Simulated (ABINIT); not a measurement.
# BaTiO3 (Pm-3m): G0W0 with and without spin-orbit coupling, part 2 of 2

Aim: spinor G0W0 for BaTiO3 (Pm-3m) beside the scalar-relativistic result.

ABINIT 10.8.3; PBE and many-body steps on it, plane waves. Known limits of the many-body steps: not at the basis limit; screening head approximate; no spin-orbit coupling in some runs; coarse k mesh.

So far. Step 4 (Scalar-relativistic): The gap on the mesh goes from 1.79 eV to 3.22 eV, a correction of +1.42 eV. Step 5 (Empty states on the mesh, 4×4×4 mesh, 186 bands): On this mesh the gap is 1.762 eV.

## Step 6: Screening, 4×4×4 mesh, 170 bands, screening to 108.8 eV

This step: RPA screening on PBE with spin-orbit coupling, plane waves, norm-conserving pseudopotentials.

Input file run.abi:

```
acell 3*1.0 Angstrom
rprim 
  4.006000000000 0.000000000000 0.000000000000
  0.000000000000 4.006000000000 0.000000000000
  0.000000000000 0.000000000000 4.006000000000
ntypat 3
znucl 56 22 8
natom 5
typat 1 2 3 3 3
xred 
  0.500000000000 0.500000000000 0.500000000000
  0.000000000000 0.000000000000 0.000000000000
  0.500000000000 0.000000000000 0.000000000000
  0.000000000000 0.500000000000 0.000000000000
  0.000000000000 0.000000000000 0.500000000000
pp_dirpath "pseudos"
pseudos "Ba.upf, Ti.upf, O.upf"
ecut 38
nspinor 2
ngkpt 4 4 4
nshiftk 1
shiftk 0 0 0
kptopt 1
chksymbreak 0
istwfk *1
occopt 1
irdwfk 1
optdriver 3
nband 170
ecuteps 4
inclvkb 0
awtr 1
symchi 1
indata_prefix "in"
outdata_prefix "out"
tmpdata_prefix "tmp"
```

Started as:

```
$ OMP_NUM_THREADS=1 mpirun -n 8 abinit run.abi > log
```

Numbers of over 12 decimals in the logs are rounded to 6 here.

The program printed:

```text
.Version 10.8.3 of ABINIT. v10.8.2 released Aug 2026.

 Symmetries : space group Pm -3 m (#221); Bravais cP (primitive cubic)
[... echo of the input left out ...]
== DATASET  1 ==================================================================
-   mpi_nproc: 8, omp_nthreads: 1 (-1 if OMP is not activated)

--- !DatasetInfo
iteration_state: {dtset: 1, }
dimensions: {natom: 5, nkpt: 10, mband: 170, nsppol: 1, nspinor: 2, nspden: 1, mpw: 4945, }
cutoff_energies: {ecut:  38.0, pawecutdg:  -1.0, }
electrons: {nelect:   4.00000000E+01, charge:   0.00000000E+00, occopt:   1.00000000E+00, tsmear:   1.00000000E-02, }

 SCREENING: Calculation of the susceptibility and dielectric matrices

 Based on a program developped by R.W. Godby, V. Olevano, G. Onida, and L. Reining.
 Incorporated in ABINIT by V. Olevano, G.-M. Rignanese, and M. Torrent.
.Using double precision arithmetic ; gwpc =  8

[... cell and pseudopotentials left out ...]
--------------------------------------------------------------------------------

 ==== K-mesh for the wavefunctions ====
 Number of points in the irreducible wedge :    10
[... list of points left out ...]
 Together with 48 symmetry operations and time-reversal symmetry
 yields    64 points in the full Brillouin Zone.

 ==== Q-mesh for the screening function ====
 Number of points in the irreducible wedge :    10
[... list of points left out ...]
 Together with 48 symmetry operations and time-reversal symmetry
 yields    64 points in the full Brillouin Zone.

 setmesh: FFT mesh size selected  =    27x   27x   27
          total number of points  =        19683

 vcoul_init : cutoff-mode = AUXILIARY_FUNCTION
 q-points for optical limit:   1
     1)      0.000010    0.000020    0.000030

- screening: taking advantage of time-reversal symmetry
- Maximum band index for partially occupied states nbvw = 40
- Remaining bands to be divided among processors   nbcw = 130
- Number of bands treated by each node ~16

 Number of electrons calculated from density =   40.0000; Expected =   40.0000
 average of density, n =  0.092200
 r_s =    1.3732
 omega_plasma =   29.2901 [eV]

 calculating chi0 at frequencies [eV] :
  1    0.000000E+00    0.000000E+00
  2    0.000000E+00    2.929010E+01

--------------------------------------------------------------------------------
  q-point number  1        q = ( 0.000000, 0.000000, 0.000000) [r.l.u.]
--------------------------------------------------------------------------------
[... chi0 elements left out ...]
 For q-point:  0.000010 0.000020 0.000030
  dielectric constant =   7.9304
  dielectric constant without local fields =   8.4009

  Average fulfillment of the sum rule on Im[epsilon] for q-point    1 :     54.25  [%]
[... wings left out ...]
  q-point number  2        q = ( 0.250000, 0.000000, 0.000000) [r.l.u.]
--------------------------------------------------------------------------------
[... chi0 elements left out ...]
  Average fulfillment of the sum rule on Im[epsilon] for q-point    2 :     69.66  [%]

 [... 8 further q-points ...]
```

Wall time 2.8 min (8 MPI ranks of INTEL XEON PLATINUM 8581C at 2.10GHz (Emerald Rapids), shared host); peak memory 4.1 GiB; 23 min of CPU time.

This step gave:

```yaml
eps_infinity_with_local_fields_on_this_mesh_along_the_program_s_q_direction: 7.930
the_same_without_local_fields: 8.401
plasma_frequency: 29.29 eV
plane_waves_in_the_screening_matrix: 171
```

## Step 7: With spin-orbit coupling

This step: G0W0 on PBE with spin-orbit coupling, plane waves, norm-conserving pseudopotentials.

Edit run.abi of step 6 so:

```diff
@@ -27,8 +27,21 @@
 irdwfk 1
-optdriver 3
+optdriver 4
 nband 170
+gwcalctyp 0
+ecutsigx 38
+symsigma 0
+nkptgw 4
+kptgw 
+  0.5000000000 0.5000000000 0.5000000000
+  0.0000000000 0.0000000000 0.0000000000
+  0.5000000000 0.0000000000 0.0000000000
+  0.5000000000 0.5000000000 0.0000000000
+bdgw 
+  37 44
+  37 44
+  37 44
+  37 44
 ecuteps 4
-inclvkb 0
-awtr 1
-symchi 1
+irdscr 1
+ppmodel 1
 indata_prefix "in"
```

The program printed:

```text
.Version 10.8.3 of ABINIT. v10.8.2 released Aug 2026.

 Symmetries : space group Pm -3 m (#221); Bravais cP (primitive cubic)
[... echo of the input left out ...]
== DATASET  1 ==================================================================
-   mpi_nproc: 8, omp_nthreads: 1 (-1 if OMP is not activated)

--- !DatasetInfo
iteration_state: {dtset: 1, }
dimensions: {natom: 5, nkpt: 10, mband: 170, nsppol: 1, nspinor: 2, nspden: 1, mpw: 4945, }
cutoff_energies: {ecut:  38.0, pawecutdg:  -1.0, }
electrons: {nelect:   4.00000000E+01, charge:   0.00000000E+00, occopt:   1.00000000E+00, tsmear:   1.00000000E-02, }

 SIGMA: Calculation of the GW corrections

 Based on a program developped by R.W. Godby, V. Olevano, G. Onida, and L. Reining.
 Incorporated in ABINIT by V. Olevano, G.-M. Rignanese, and M. Torrent.
.Using double precision arithmetic ; gwpc =  8

[... cell and pseudopotentials left out ...]
--------------------------------------------------------------------------------

 ==== K-mesh for the wavefunctions ====
 Number of points in the irreducible wedge :    10
[... list of points left out ...]
 Together with 48 symmetry operations and time-reversal symmetry
 yields    64 points in the full Brillouin Zone.

 ==== Q-mesh for screening function ====
 Number of points in the irreducible wedge :    10
[... list of points left out ...]
 Together with 48 symmetry operations and time-reversal symmetry
 yields    64 points in the full Brillouin Zone.

 vcoul_init : cutoff-mode = AUXILIARY_FUNCTION
 q-points for optical limit:   1
     1)      0.000010    0.000020    0.000030
 setmesh: FFT mesh size selected  =    45x   45x   45
          total number of points  =        91125

 Number of electrons calculated from density =   40.0000; Expected =   40.0000
[...]
matrix elements of self-energy operator (all in [eV])

 Perturbative Calculation

--- !SelfEnergy_ee
iteration_state: {dtset: 1, }
kpoint     : [   0.500,    0.500,    0.500, ]
spin       : 1
KS_gap     :    4.172
QP_gap     :    5.913
Delta_QP_KS:    1.741
data: !SigmaeeData |
     Band     E0 <VxcDFT>   SigX SigC(E0)      Z dSigC/dE  Sig(E)    E-E0       E
       37   6.609 -19.977 -25.004   5.313   0.763  -0.311 -19.759   0.217   6.827
       38   6.609 -19.977 -25.006   5.315   0.763  -0.311 -19.759   0.217   6.827
       39   6.609 -19.977 -25.005   5.313   0.763  -0.311 -19.759   0.217   6.826
[...]
--- !SelfEnergy_ee
iteration_state: {dtset: 1, }
kpoint     : [   0.000,    0.000,    0.000, ]
spin       : 1
KS_gap     :    1.859
QP_gap     :    3.284
Delta_QP_KS:    1.425
data: !SigmaeeData |
     Band     E0 <VxcDFT>   SigX SigC(E0)      Z dSigC/dE  Sig(E)    E-E0       E
[...]
--- !SelfEnergy_ee
iteration_state: {dtset: 1, }
kpoint     : [   0.500,    0.000,    0.000, ]
spin       : 1
KS_gap     :    2.613
QP_gap     :    4.194
Delta_QP_KS:    1.581
data: !SigmaeeData |
     Band     E0 <VxcDFT>   SigX SigC(E0)      Z dSigC/dE  Sig(E)    E-E0       E
[...]
--- !SelfEnergy_ee
iteration_state: {dtset: 1, }
kpoint     : [   0.500,    0.500,    0.000, ]
spin       : 1
KS_gap     :    3.582
QP_gap     :    5.281
Delta_QP_KS:    1.698
data: !SigmaeeData |
     Band     E0 <VxcDFT>   SigX SigC(E0)      Z dSigC/dE  Sig(E)    E-E0       E
[...]
43  10.130 -21.429 -13.321  -5.582   0.751  -0.331 -19.531   1.898  12.028
       44  10.130 -21.429 -13.321  -5.582   0.751  -0.331 -19.531   1.898  12.028

== END DATASET(S) ==============================================================
================================================================================

 -outvars: echo values of variables after computation  --------
           etotal      0.0000000000E+00
            nband         170
             nkpt          10
          spgroup         221
 [... the other variables as echoed above ...]

 Calculation completed.
```

Wall time 3.1 min (8 MPI ranks); peak memory 3.5 GiB.

Numbers from this step:

* G0W0 gap on the mesh: 3.176 eV
* starting gap on the mesh: 1.762 eV
* k of the valence top: 0.5, 0.5, 0.5
* k of the conduction bottom: 0, 0, 0
* Z at the valence top: 0.763
* Z at the conduction bottom: 0.779
* least direct G0W0 gap on the computed points: 3.280 eV

Against G0W0 in ABINIT (4×4×4 mesh, 85 bands, screening to 108.8 eV, Godby-Needs plasmon pole), the gap moves by −0.042 eV.

## Step 8: The runs together

Times are wall times on 8 MPI ranks of INTEL XEON PLATINUM 8581C at 2.10GHz (Emerald Rapids), shared host, good to a factor of about two. A run's time includes the screening step that it read.

| run | mesh | bands | screening cutoff (eV) | DFT gap (eV) | gap on the mesh (eV) | direct (eV) | ε∞ used | time |
| --- | --- | --- | --- | --- | --- | --- | --- | --- |
| scalar-relativistic | 4×4×4 | 85 | 108.8 | 1.795 | 3.218 | 3.364 | 7.87 | 30 s |
| with spin-orbit coupling | 4×4×4 | 170 | 108.8 | 1.762 | 3.176 | 3.280 | 7.93 | 5.9 min |

## Step 9: Results

* scalar-relativistic: 3.218 eV
* with spin-orbit coupling: 3.176 eV
* known limits: not at the basis limit; screening head approximate; no spin-orbit coupling in some runs; coarse k mesh

What this shows: With spin-orbit coupling: −0.042 eV against scalar-relativistic, −0.033 eV of it in the start. Against experiment, by with spin-orbit coupling: the gap of 3.18 eV lies −0.02 eV from the measured 3.2 eV (optical, 2024); the gap of 3.18 eV lies −0.10 eV from the measured 3.28 eV (optical, 2024). An exciton line or allowed optical edge lies below the quasiparticle gap by the binding energy; a forbidden edge can push the onset above it. These are gaps on the mesh, at modest bands and cutoff. The calculation has static nuclei and no excitons; a measured gap holds zero-point and thermal motion, which mostly lowers it. Bands and cutoff are finite, so the gap is not at the basis limit. The miss can reach some tenths of an eV and take either sign; the mesh is an error of its own. The 4×4×4 mesh is coarse for this cell, which bears on the long-range parts of exchange and screening. This is the ideal cubic cell; many perovskites, halides above all, are cubic only on average, and local tilts or off-centring can widen the gap. The long-wavelength limit of the screening leaves out the non-local commutator, which shifts ε∞.

[Paths, hosts, dates, memory and timing lines, banners, echoed tables and standing remarks are left out of the program output.]

[Logs are printed without paths, hosts, clocks, repeated set-up lines and the standing remarks that a program may print on its own settings, such as how far it seeks lower states.]

[Runs of the session that timed out or met a known fault of the program may be left out.]

[Hosts, paths, dates, database ids (printed as entryN), source tags and the programs' standing remarks are cut or masked in the printed files.]

[G0W0 gaps are taken among the corrected bands and points alone; a level outside them can change the order at an edge.]

[Where the unnamed code stands beside ABINIT at settings called matched, ABINIT's density can come from a denser mesh and the files from another edition; pairs whose starting gaps differed by over 0.03 eV were left out, so agreement reads better than it is.]
